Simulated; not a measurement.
# InBi (P4/nmm): the Drude term of Re ε in the infrared

Re ε of InBi (P4/nmm) along x at low photon energies is read from one computed spectrum; the carriers' damping was typed as γ = 0.1 eV. x, y and z are the Cartesian axes of the input cell.

Cell: a, b, c = 4.959, 4.959, 4.840 Å (primitive vectors), 4 atoms.

Method: PBE, independent particles, k-mesh 8×8×8 with interpolation inside its cells, Gaussian parameter 0.1 eV.

Launch of the response step: `dft run input.yaml --threads 2 --pin off --max-ram 5120MiB --backend cpu --events-out ev --progress --plain --runs-dir out`. The run took 38.2 min, on 2 threads of Arm Neoverse N1, on a shared host.

| photon energy E (eV) | wavelength (µm) | Re ε |
| --- | --- | --- |
| 0.25 | 4.96 | ? |
| 0.30 | 4.13 | -138.0 |
| 0.35 | 3.54 | -86.8 |
| 0.40 | 3.10 | -56.7 |
| 0.50 | 2.48 | -32.5 |
| 0.60 | 2.07 | -14.2 |
| 0.70 | 1.77 | 9.4 |

A Drude term over a constant background gives Re ε = ε_b − ωp²/(E² + γ²), linear in 1/(E² + γ²).

Working, on the rows shown:

| x = 1/(E² + γ²) (eV⁻²) | y = Re ε |
| --- | --- |
| 10 | -138 |
| 7.54717 | -86.8 |
| 5.88235 | -56.7 |
| 3.84615 | -32.5 |
| 2.7027 | -14.2 |
| 2 | 9.4 |

Means: x̄ = 5.3297, ȳ = -53.133. Σ(x − x̄)(y − ȳ) = -814.1, Σ(x − x̄)² = 47.22. Slope = -814.1 / 47.22 = -17.24; intercept = ȳ − slope · x̄ = 38.746. The line misses the rows shown by at most 6.4.

Fill in the last column of the withheld row.

At x = 13.793 the line gives y = -199.03. The run gave -221.5, so the extrapolation is off by 22, 10 % of the range in the table. Beyond its data the fit drifts from the curve.

Refitted with all rows, the slope is -18.74 and the intercept 45.348. These give ωp = √(−slope) = 4.33 eV, against 4.88 eV from the program's Fermi-surface sum, and an intercept of 45.3. Taking the program's Drude term off the rows leaves 107 at the lowest energy and 57 at the highest, so the background isn't constant: interband transitions lie in or near the window, and neither fitted number can be trusted. The cell comes from an older database entry, whose edges can be off by a per cent or so. The values come from a sum over the points of one k-mesh and carry its error, which is largest for Fermi-surface quantities. Spin-orbit coupling is left out.
